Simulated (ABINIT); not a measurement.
Planning a run of ABINIT 10.8.3 on MgO (P6_3/mmc). The input:

```
acell 3*1.0 Angstrom
rprim 
  3.486377862706 0.000000000024 0.000000000000
  -1.743188931373 3.019291796283 0.000000000000
  0.000000000000 0.000000000000 4.178041220000
ntypat 2
znucl 12 8
natom 4
typat 1 1 2 2
xred 
  0.666666666667 0.333333333333 0.750000000000
  0.333333333333 0.666666666667 0.250000000000
  0.666666666667 0.333333333333 0.250000000000
  0.333333333333 0.666666666667 0.750000000000
pp_dirpath "pseudos"
pseudos "Mg.upf, O.upf"
ecut 38
ngkpt 3 3 4
nshiftk 1
shiftk 0 0 0
kptopt 1
chksymbreak 0
istwfk *1
occopt 1
irdwfk 1
optdriver 4
nband 147
gwcalctyp 28
ecutsigx 38
symsigma 0
nkptgw 9
kptgw 
  0.0000000000 0.0000000000 0.0000000000
  0.3333333333 0.0000000000 0.0000000000
  0.3333333333 0.3333333333 0.0000000000
  0.0000000000 0.0000000000 0.2500000000
  0.3333333333 0.0000000000 0.2500000000
  0.3333333333 0.3333333333 0.2500000000
  0.0000000000 0.0000000000 0.5000000000
  0.3333333333 0.0000000000 0.5000000000
  0.3333333333 0.3333333333 0.5000000000
bdgw 
  11 32
  11 32
  11 32
  11 32
  11 32
  11 32
  11 32
  11 32
  11 32
ecuteps 8.3
irdscr 1
ppmodel 1
irdqps 1
rhoqpmix 0.3
indata_prefix "in"
outdata_prefix "out"
tmpdata_prefix "tmp"
```

```sh
OMP_NUM_THREADS=1 mpirun -n 4 abinit run.abi > log
```

Q: How long will it take on 4 MPI ranks of Arm Neoverse V1, shared host, and how much memory?

It took 9 min; on shared hardware allow 4.5 min to 18 min. Peak host memory was 1.6 GiB.

[Paths, hosts, dates, memory and timing lines, banners, echoed tables and standing remarks are left out of the program output.]

[Logs are printed without paths, hosts, clocks, repeated set-up lines and the standing remarks that a program may print on its own settings, such as how far it seeks lower states.]

[Runs of the session that timed out or met a known fault of the program may be left out.]

[Hosts, paths, dates, database ids (printed as entryN), source tags and the programs' standing remarks are cut or masked in the printed files.]

[G0W0 gaps are taken among the corrected bands and points alone; a level outside them can change the order at an edge.]

[Where the unnamed code stands beside ABINIT at settings called matched, ABINIT's density can come from a denser mesh and the files from another edition; pairs whose starting gaps differed by over 0.03 eV were left out, so agreement reads better than it is.]
